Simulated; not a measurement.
## CaNi5H: which magnetic order is lowest

Does CaNi5H prefer parallel or opposed moments?

Main program and level: unnamed code; PBEsol; plane-wave spin-polarised DFT, collinear, default PAW files, self-consistent single point.

## Step 1: The starting structure

The structure is orthorhombic, space group Amm2 (No. 38). Conventional cell: a = 3.945 Å, b = 5.004 Å, c = 8.518 Å, α = 90.00°, β = 90.00°, γ = 90.00°. Nearest to Ca lie 2 H at 2.33 Å. Nearest to Ni lie 6 Ni at 2.39 to 2.47 Å. Nearest to Ni lie 6 Ni at 2.43 Å. Ni has 8 Ni at 2.39 to 2.47 Å nearest. Nearest to Ni lie 1 H at 1.56 Å and 7 Ni at 2.43 to 2.47 Å. Nearest to H lie 2 Ni at 1.56 Å and 2 Ca at 2.33 Å. Farther neighbours are not listed.

As a file:

```cif
data_structure
_symmetry_space_group_name_H-M 'P 1'
_symmetry_Int_Tables_number 1
_cell_length_a 3.9454
_cell_length_b 4.9395
_cell_length_c 4.9395
_cell_angle_alpha 60.865
_cell_angle_beta 90.000
_cell_angle_gamma 90.000
_cell_volume 84.08
loop_
_atom_site_label
_atom_site_type_symbol
_atom_site_fract_x
_atom_site_fract_y
_atom_site_fract_z
_atom_site_occupancy
Ca1 Ca 0.00000 0.99775 0.99775 1
Ni2 Ni 0.00000 0.33902 0.33902 1
Ni3 Ni 0.00000 0.66241 0.66241 1
Ni4 Ni 0.50000 0.49645 0.49645 1
Ni5 Ni 0.50000 0.50436 0.99270 1
Ni6 Ni 0.50000 0.99270 0.50436 1
H7 H 0.50000 0.14333 0.14333 1
```

## Step 2: Run 1 (ferro +++++)

The first start has every moment pointing the same way.

The input, input.yaml:

```yaml
crystal:
  lattice:
    - [3.94541, 0.0, 0.0]
    - [0.0, 2.502006, 4.259001]
    - [0.0, -2.502006, 4.259001]
  atoms:
    - { symbol: Ca, position: [0.0, 0.997755, 0.997755] }
    - { symbol: Ni, position: [0.0, 0.339016, 0.339016], spin: 1.0 }
    - { symbol: Ni, position: [0.0, 0.662413, 0.662413], spin: 1.0 }
    - { symbol: Ni, position: [0.5, 0.496455, 0.496455], spin: 1.0 }
    - { symbol: Ni, position: [0.5, 0.504361, 0.992701], spin: 1.0 }
    - { symbol: Ni, position: [0.5, 0.992701, 0.504361], spin: 1.0 }
    - { symbol: H, position: [0.5, 0.143326, 0.143326] }
magnetization:
  spin_polarized: true
kpoints:
  mp_grid: { grid: [8, 8, 8] }
hamiltonian:
  xc: pbesol
scf:
  occupations: { method: fermi_dirac, width: 0.15 }
checkpoint:
  write: ground.run
  compress: false
  write_wavefunctions: false
  write_every: 100000
```

On the command line:

```bash
$ dft run input.yaml --threads 4 --pin off --max-ram 8192MiB --backend cpu --events-out ev --progress --plain --runs-dir out
```

Numbers of over 12 decimals in the logs are rounded to 6 here.

What it wrote:

```text
band count auto-derived: 65 (N_el = 101.0; filled up to band 51; 64 by the electrons, moments and atoms)
Engine: dft, aarch64-unknown-linux-gnu
Pseudopotentials: kind: paw
Pseudopotential: Ca, paw, valence charge 10, recommended cutoff 420 eV (normal), Ca.paw
Pseudopotential: Ni, paw, valence charge 18, recommended cutoff 420 eV (normal), Ni.paw
Pseudopotential: H, paw, valence charge 1, recommended cutoff 420 eV (normal), H.paw
Functional definition: PBEsol
  exchange = pbesol_x
  correlation = pbesol_c
Crystal: 7 atoms, lattice volume = 84.085 Å³
Basis set: ecut = 420 eV, 1667 PW (Γ)
Bands: 65, of which v1, the nominal top of the filled ones, is band 51 counted from 1 (50 counted from 0)
Symmetry: 4 space group operations
Space group: Amm2 (ITA 38), of the structure as read, at distance tolerance 4.4e-5 Å
Magnetic group: BNS 38.187 (UNI 285), of the structure as read, at distance tolerance 4.4e-5 Å
k-points: 105 of 512 (time reversal used)
Non-local potential: Ca, projectors of the file, l = 0: 3, l = 1: 2, l = 2: 2
Non-local potential: Ni, projectors of the file, l = 0: 3, l = 1: 2, l = 2: 3, l = 3: 1
Non-local potential: H, projectors of the file, l = 0: 2, l = 1: 1
PAW form: soft (Blöchl's): semilocal exchange-correlation on the pseudo side does not see the compensation charge
PAW frozen core: Ca, regenerated for the run's functional, and the local potential with it (the file was generated under x = pbe(κ = 0.804, μ = 0.219515), c = pbe(β = 0.066725))
PAW frozen core: Ni, regenerated for the run's functional, and the local potential with it (the file was generated under x = pbe(κ = 0.804, μ = 0.219515), c = pbe(β = 0.066725))
PAW one-centre angular grid: Ca, 110 points (default); XC on 64 Gauss nodes
PAW one-centre angular grid: Ni, 590 points (default); XC on 64 Gauss nodes
PAW one-centre angular grid: H, 110 points (default); XC on 64 Gauss nodes
Initial density: superposition of atomic densities (chi_scale 0.1, normalization cell, long waves kept (reshape's long-wave potential 0.04 eV rms))
Starting moments: Σ|m| = 5 μB on 5 of 7 sites
Initial wavefunctions: pseudopotential atomic-orbital guess
Functional: x = pbesol(κ = 0.804, μ = 0.123457), c = pbesol(β = 0.046)
SCF iter   1: F=—  HF=-30836.532546 eV  |F-HF|=—  |Δ(HF+E_count)|=         —  Δρ=1.15e-1 (↑1.15e-1 ↓6.51e-2)  dr2=1.97e1  dr2_m=7.16e-1  M=3.155 μB ∫|m|=3.577 μB  β_m=0.30  ethr=3.10e-3  ⟨swp⟩=7.7  Hψ=59025  notcnv=0  defer=171
Mixer restart at iter 1: flushing history
preconditioner: auto → Kerker (q_TF=auto, 2.813 Å⁻¹)  [metal: Δε(μ)=0.003 eV  Ē_g=8.633 eV  σ=0.150 eV  W_gap=0.00  n_scr=26 (ndim 8)  ℏωp=31.1 eV  f_vac=0.000  D(μ)=9.46/eV (n_scr^D=136)]
spin=Collinear: Kerker preconditioning applied to the charge; magnetization (m = ρ↑ − ρ↓) channel mixes plain (no charge-response kernel on spin).
SCF iter   2: F=—  HF=-30830.208246 eV  |F-HF|=—  |Δ(HF+E_count)|=    6.32e0  Δρ=4.35e-2 (↑2.96e-2 ↓4.35e-2)  dr2=6.96e-1  dr2_m=8.05e-1  M=2.674 μB ∫|m|=3.072 μB  β_m=0.30  ethr=3.10e-3  ⟨swp⟩=3.0  Hψ=29362  notcnv=0  defer=354
SCF iter   3: F=—  HF=-30831.654261 eV  |F-HF|=—  |Δ(HF+E_count)|=    1.45e0  Δρ=4.04e-2 (↑2.45e-2 ↓4.04e-2)  dr2=3.99e-1  dr2_m=6.94e-1  M=2.381 μB ∫|m|=2.771 μB  β_m=0.41  ethr=6.89e-4  ⟨swp⟩=2.0  Hψ=22728  notcnv=0  defer=512
SCF iter   4: F=—  HF=-30834.178696 eV  |F-HF|=—  |Δ(HF+E_count)|=    2.52e0  Δρ=4.16e-2 (↑9.58e-3 ↓4.16e-2)  dr2=8.88e-1  dr2_m=3.98e-1  M=1.772 μB ∫|m|=2.110 μB  β_m=0.46  ethr=3.95e-4  ⟨swp⟩=2.0  Hψ=22354  notcnv=0  defer=512
SCF iter   5: F=—  HF=-30835.158980 eV  |F-HF|=—  |Δ(HF+E_count)|=   9.80e-1  Δρ=3.08e-2 (↑2.11e-2 ↓3.08e-2)  dr2=1.03e0  dr2_m=1.86e-1  M=1.238 μB ∫|m|=1.493 μB  β_m=0.53  ethr=3.95e-4  ⟨swp⟩=2.2  Hψ=27042  notcnv=0  defer=591
SCF iter   6: F=—  HF=-30834.976333 eV  |F-HF|=—  |Δ(HF+E_count)|=   1.83e-1  Δρ=1.49e-2 (↑1.49e-2 ↓7.46e-3)  dr2=1.62e-1  dr2_m=2.24e-2  M=0.654 μB ∫|m|=0.823 μB  β_m=0.77  ethr=3.95e-4  ⟨swp⟩=2.1  Hψ=27142  notcnv=0  defer=656
SCF iter   7: F=—  HF=-30835.113617 eV  |F-HF|=—  |Δ(HF+E_count)|=   1.37e-1  Δρ=1.03e-2 (↑1.03e-2 ↓6.40e-3)  dr2=1.31e-1  dr2_m=5.87e-3  M=0.532 μB ∫|m|=0.660 μB  β_m=0.88  ethr=1.60e-4  ⟨swp⟩=2.3  Hψ=20998  notcnv=0  defer=662
SCF iter   8: F=—  HF=-30835.134434 eV  |F-HF|=—  |Δ(HF+E_count)|=   2.08e-2  Δρ=3.95e-3 (↑3.95e-3 ↓3.70e-3)  dr2=3.60e-2  dr2_m=5.72e-4  M=0.356 μB ∫|m|=0.435 μB  β_m=0.77  ethr=1.30e-4  ⟨swp⟩=2.3  Hψ=19961  notcnv=0  defer=666
SCF iter   9: F=—  HF=-30835.132929 eV  |F-HF|=—  |Δ(HF+E_count)|=   1.50e-3  Δρ=2.55e-3 (↑2.55e-3 ↓2.05e-3)  dr2=1.45e-2  dr2_m=4.56e-4  M=0.333 μB ∫|m|=0.408 μB  β_m=0.80  ethr=3.56e-5  ⟨swp⟩=2.0  Hψ=17343  notcnv=0  defer=666
[...]
SCF iter  14: F=—  HF=-30835.137298 eV  |F-HF|=—  |Δ(HF+E_count)|=   1.00e-5  Δρ=2.06e-4 (↑2.06e-4 ↓1.56e-4)  dr2=7.76e-5  dr2_m=3.12e-6  M=0.031 μB ∫|m|=0.036 μB  β_m=0.68  ethr=1.61e-7  ⟨swp⟩=2.0  Hψ=20082  notcnv=0  defer=660
SCF iter  15: F=—  HF=-30835.137302 eV  |F-HF|=—  |Δ(HF+E_count)|=   3.46e-6  Δρ=1.50e-4 (↑1.25e-4 ↓1.50e-4)  dr2=5.19e-5  dr2_m=6.35e-7  M=0.016 μB ∫|m|=0.019 μB  β_m=0.69  ethr=7.69e-8  ⟨swp⟩=2.2  Hψ=18617  notcnv=0  defer=660
SCF iter  16: F=—  HF=-30835.137298 eV  |F-HF|=—  |Δ(HF+E_count)|=   3.84e-6  Δρ=1.47e-4 (↑1.47e-4 ↓1.10e-4)  dr2=3.77e-5  dr2_m=3.24e-7  M=0.012 μB ∫|m|=0.015 μB  β_m=0.71  ethr=5.14e-8  ⟨swp⟩=2.0  Hψ=18601  notcnv=0  defer=660
SCF iter  17: F=—  HF=-30835.137306 eV  |F-HF|=—  |Δ(HF+E_count)|=   7.98e-6  Δρ=3.45e-5 (↑2.99e-5 ↓3.45e-5)  dr2=4.01e-6  dr2_m=3.18e-8  M=0.000 μB ∫|m|=0.000 μB  β_m=0.79  ethr=3.73e-8  ⟨swp⟩=2.2  Hψ=17979  notcnv=0  defer=660
SCF iter  18: F=—  HF=-30835.137305 eV  |F-HF|=—  |Δ(HF+E_count)|=   5.97e-7  Δρ=3.17e-5 (↑3.17e-5 ↓2.89e-5)  dr2=2.35e-6  dr2_m=1.34e-8  M=-0.002 μB ∫|m|=0.003 μB  β_m=0.86  ethr=3.97e-9  ⟨swp⟩=2.2  Hψ=18420  notcnv=0  defer=660
SCF iter  19: F=—  HF=-30835.137305 eV  |F-HF|=—  |Δ(HF+E_count)|=   3.26e-7  Δρ=3.90e-5 (↑3.90e-5 ↓3.80e-5)  dr2=3.37e-6  dr2_m=2.81e-9  M=-0.001 μB ∫|m|=0.001 μB  β_m=0.64  ethr=2.33e-9  ⟨swp⟩=2.0  Hψ=21595  notcnv=0  defer=660
SCF iter  20: F=—  HF=-30835.137305 eV  |F-HF|=—  |Δ(HF+E_count)|=   4.14e-7  Δρ=7.07e-6 (↑7.07e-6 ↓4.48e-6)  dr2=8.31e-8  dr2_m=2.70e-9  M=0.001 μB ∫|m|=0.002 μB  β_m=0.82  ethr=2.33e-9  ⟨swp⟩=2.0  Hψ=19940  notcnv=0  defer=660
SCF iter  21: F=—  HF=-30835.137305 eV  |F-HF|=—  |Δ(HF+E_count)|=   9.73e-8  Δρ=6.78e-6 (↑6.78e-6 ↓5.72e-6)  dr2=8.91e-8  dr2_m=5.38e-10  M=0.000 μB ∫|m|=0.001 μB  β_m=0.82  ethr=8.23e-11  ⟨swp⟩=1.9  Hψ=18841  notcnv=0  defer=660
SCF iter  22: F=—  HF=-30835.137305 eV  |F-HF|=—  |Δ(HF+E_count)|=   1.91e-9  Δρ=5.54e-6 (↑5.10e-6 ↓5.54e-6)  dr2=6.25e-8  dr2_m=8.69e-11  M=-0.000 μB ∫|m|=0.000 μB  β_m=0.62  ethr=8.23e-11  ⟨swp⟩=2.0  Hψ=21376  notcnv=0  defer=660
SCF iter  23: F=-30835.137305 eV  HF=-30835.137305 eV  |F-HF|=4.99e-8  |Δ(HF+E_count)|=  9.93e-10  Δρ=4.44e-6 (↑4.42e-6 ↓4.44e-6)  dr2=5.51e-8  dr2_m=1.72e-11  M=-0.000 μB ∫|m|=0.000 μB  ethr=6.19e-11  ⟨swp⟩=1.1  Hψ=31731  notcnv=0
SCF 1 converged in 23 iterations: F = -30835.137305 eV  dr2 = 5.51e-8
  greatest PAW one-centre occupation: 1.001 electrons in one spin orbital (limit 2), on the Ni atom at site 1 (counted from 0), in its partial waves of l = 1
WARN: the starting moments were not kept: the SCF closed with an absolute magnetisation of 1.2e-4 μB, where they sum to 5 μB in size (5 sites). That is at most 0.1 of that sum. Measured as dr2_m measures the in/out step, that magnetisation stands 7.9e-9 eV from none, at or under the dr2_threshold of 1.0e-7 eV: it is no larger than a step whose dr2_m would equal this threshold. The system may hold no moment; this SCF  [...]
SCF converged after 23 iterations
Magnetization: -0.0001 μB (50.4999 up, 50.5001 down)
Absolute magnetization: 0.0001 μB (∫|ρ↑−ρ↓|, with the PAW one-centre terms)
Spin contamination: 0.0000 ħ² per cell (⟨S²⟩ above its minimum at these occupations)
Per-site moments (μB) at R_I (Å): [(8.226896218526061e-7, 0.961143), (-2.785397550982022e-5, 0.983968), (-2.4355662720993524e-5, 1.001102), (-2.8955038455127557e-5, 0.983968), (-1.4170898190673618e-5, 0.644598), (-1.4170898190163765e-5, 0.644598), (-1.665889478898021e-8, 0.644598)]
Free energy (F): -30835.137305 eV
Harris-Foulkes:  -30835.137305 eV  (|F-HF|=4.99e-8)
Internal energy: -30834.502688 eV  (E = F + TS)
E sigma→0 (E₀):  -30834.819997 eV
Entropy (-TS):   -0.634617 eV (-90.660 meV/atom)
Fermi energy:    13.963509 eV
--- Per-component energies (eV) ---
  E_band       = -1826.555958
  E_kinetic    = 1709.908814
  E_local      = -21667.481282  (includes V_loc(G=0)·N_el)
  E_nonlocal   = 3252.558670
  E_hartree    = 9148.610651
  E_xc         = -566.828985
  E_vxc        = -728.209058  (∫ρ·V_xc dr)
  E_paw        = -8815.905997  (= ΣΔE_a)
  E_vpaw       = -2690.523781  (= ΣTr[D̂ρ^β])
  E_aug_tail   = 0.001307  (compensation charges beyond the density's cutoff)
  E_ewald      = -13896.471106
  E_core_change = 1.105239  (= ΣΔE_core)
  E_smearing   = -0.634617  (= −TS)
  E_closure    = -0.000000  (closes the sum)
  Σ components = -30835.137305   (vs F -30835.137305, Δ=0.00e0)
```

Run time: 81 s. Hardware: 4 threads of Arm Neoverse V1, shared host; peak memory 0.98 GiB; 5.3 min of CPU time.

Reading the cycles: dr2 is the Hartree energy of the density residual (eV), the measure of convergence; HF is the Harris–Foulkes estimate of the energy, which meets the free energy F at convergence.

The site moment vanishes on all atoms.

The run ends non-magnetic by the rule used here (no moment over 0.15 μB; the largest is 0.000).

## Step 3: Start 2: ferri +−−++

Now an order with opposed moments, at the same cutoff and smearing.

input.yaml, the sections that differ from step 2:

```yaml
crystal:
  lattice:
    - [3.94541, 0.0, 0.0]
    - [0.0, 2.502006, 4.259001]
    - [0.0, -2.502006, 4.259001]
  atoms:
    - { symbol: Ca, position: [0.0, 0.997755, 0.997755] }
    - { symbol: Ni, position: [0.0, 0.339016, 0.339016], spin: 1.0 }
    - { symbol: Ni, position: [0.0, 0.662413, 0.662413], spin: -1.0 }
    - { symbol: Ni, position: [0.5, 0.496455, 0.496455], spin: -1.0 }
    - { symbol: Ni, position: [0.5, 0.504361, 0.992701], spin: 1.0 }
    - { symbol: Ni, position: [0.5, 0.992701, 0.504361], spin: 1.0 }
    - { symbol: H, position: [0.5, 0.143326, 0.143326] }
# magnetization, kpoints, hamiltonian, scf, checkpoint: as in step 2
```

What it wrote:

```text
[...]
Crystal: 7 atoms, lattice volume = 84.085 Å³
Basis set: ecut = 420 eV, 1667 PW (Γ)
Bands: 65, of which v1, the nominal top of the filled ones, is band 51 counted from 1 (50 counted from 0)
[... 1 set-up line as in the run before ...]
[...]
k-points: 105 of 512 (time reversal used)
[...]
Starting moments: Σ|m| = 5 μB on 5 of 7 sites
[...]
SCF iter   1: F=—  HF=-30836.728392 eV  |F-HF|=—  |Δ(HF+E_count)|=         —  Δρ=1.27e-1 (↑1.27e-1 ↓1.03e-1)  dr2=1.96e1  dr2_m=4.27e0  M=0.382 μB ∫|m|=1.711 μB  β_m=0.30  ethr=3.10e-3  ⟨swp⟩=6.9  Hψ=57358  notcnv=0  defer=266
[...]
SCF iter  24: F=-30835.137305 eV  HF=-30835.137305 eV  |F-HF|=4.50e-9  |Δ(HF+E_count)|=   6.61e-9  Δρ=1.25e-6 (↑1.23e-6 ↓1.25e-6)  dr2=4.85e-9  dr2_m=6.57e-12  M=-0.000 μB ∫|m|=0.000 μB  ethr=1.33e-11  ⟨swp⟩=1.0  Hψ=36536  notcnv=0
SCF 1 converged in 24 iterations: F = -30835.137305 eV  dr2 = 4.85e-9
[...]
SCF converged after 24 iterations
Magnetization: -0.0000 μB (50.5000 up, 50.5000 down)
Absolute magnetization: 0.0000 μB (∫|ρ↑−ρ↓|, with the PAW one-centre terms)
[...]
Per-site moments (μB) at R_I (Å): [(2.637178576961614e-7, 0.961143), (-6.050931800867282e-6, 0.983968), (-1.0978828864280079e-5, 1.001102), (-8.035990489554701e-6, 0.983968), (-4.9499641579161825e-6, 0.644598), (-4.949964158175116e-6, 0.644598), (3.338676663924785e-8, 0.644598)]
Free energy (F): -30835.137305 eV
[...]
Internal energy: -30834.502685 eV  (E = F + TS)
E sigma→0 (E₀):  -30834.819995 eV
Entropy (-TS):   -0.634620 eV (-90.660 meV/atom)
Fermi energy:    13.963567 eV
[...]
--- Band table (eV; the first three rows and the last of 210) ---
  k-point 0 ↑: bands = [... 47 lower, 13.9334, 14.0945, 14.1476, 14.2896, 15.3530, 15.4688, 15.8748, 15.9797, ... 10 higher]
  k-point 1 ↑: bands = [... 47 lower, 13.7000, 13.8764, 14.1341, 14.2288, 14.9309, 15.6884, 15.7316, 16.2297, ... 10 higher]
  k-point 2 ↑: bands = [... 47 lower, 13.4709, 13.4978, 13.7911, 14.1316, 14.8055, 15.2893, 16.2168, 16.7476, ... 10 higher]
  k-point 104 ↓: bands = [... 47 lower, 13.5179, 13.5413, 13.8037, 13.8484, 14.0347, 14.4372, 14.5691, 16.2640, ... 10 higher]
```

The job ended after 3.9 min (4 threads; peak memory 1.3 GiB).

The site moment vanishes on all atoms.

The run ends non-magnetic by the rule used here (no moment over 0.15 μB; the largest is 0.000).

## Step 4: Summary of results

| Property | Result |
| --- | --- |
| lowest state found | non-magnetic |
| starts that kept a moment | 0 of 2 |

What this shows: None of the 2 starts keeps a moment, so these runs find no magnetism at this level; orders in larger cells may still exist. The runs' energies spread over under 0.001 meV an atom.

Caveats: Only free energies at a smearing of 0.15 eV are compared; with states at the Fermi level the differences shift at zero width. Only 1 distinct collinear end states were compared; further patterns, canted and longer-period orders are not in the ranking. The cell is a computed entry of a database, at its computed volume; whether it is the phase that this substance takes at low temperature was not checked, so the results belong to this structure alone.

[Logs and program files are shortened in this print: banners, set-up blocks, solver, clock and traceback lines can be left out without a mark of their own.]

[Logs are printed without paths, hosts, clocks, repeated set-up lines and the standing remarks that a program may print on its own settings, such as how far it seeks lower states.]

[Hosts, paths, dates, database ids (printed as entryN), source tags and the programs' standing remarks are cut or masked in the printed files.]

[Where a cell is said to come from a database of computed structures, the database is the Materials Project.]
